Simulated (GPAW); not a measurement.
# Calculated records

Some values are withheld and marked by numbers in brackets.

## How the form of the self-energy moves the gap of BiTeI (P3m1)

Symmetry: P3m1, No. 156, trigonal system. Conventional cell: a = 4.339 Å, b = 4.339 Å, c = 6.854 Å, α = 90.00°, β = 90.00°, γ = 120.00°. Nearest to Bi lie 3 Te at 2.98 Å and 3 I at 3.20 Å. Nearest to Te lie 3 Bi at 2.98 Å. Nearest to I lie 3 Bi at 3.20 Å. Farther neighbours and most contacts between anions are not listed.

```yaml
method: DFT, LDA, plane waves, PAW (and 3 further levels or steps)
program: GPAW 26.7.0
settings_of_one_run: cutoff 450 eV, GPAW PAW setups 1.2.1 data release, 3×3×4 k-mesh, nbands 727
cost: 6 runs, 22 min in all on 8 MPI ranks of Arm Neoverse V2, shared host (the runs of this entry)
notes: The lattice is a measured one from papers, the positions are the Materials Project’s; both are kept fixed. Limits: no spin-orbit coupling. Bands and cutoff are finite, so the gap is not at the basis limit. The miss can reach some tenths of an eV and take either sign; the mesh is an error of its own. The 3×3×4 mesh is coarse for this cell, which bears on the long-range parts of exchange and screening.
g0w0_godby_needs_plasmon_pole: 1.711 eV
one_shot_hse06: 1.719 eV
g0w0_extrapolated_in_the_cutoff: 1.745 eV
one_shot_hartree_fock: [1]
g0w0_full_frequency_hilbert_transform: 1.691 eV
known_limits: not at the basis limit; no spin-orbit coupling; coarse k mesh
```

**Question.** What are the withheld values?

[1] one-shot Hartree-Fock (BiTeI): 5.510 eV. Bare exchange alone opens the gap to 5.51 eV; against G0W0, correlation takes back 3.80 eV.

[Paths, hosts, dates, memory and timing lines, banners, echoed tables and standing remarks are left out of the program output.]

[Logs are printed without paths, hosts, clocks, repeated set-up lines and the standing remarks that a program may print on its own settings, such as how far it seeks lower states.]

[Runs of the session that timed out or met a known fault of the program may be left out.]

[Hosts, paths, dates, database ids (printed as entryN), source tags and the programs' standing remarks are cut or masked in the printed files.]
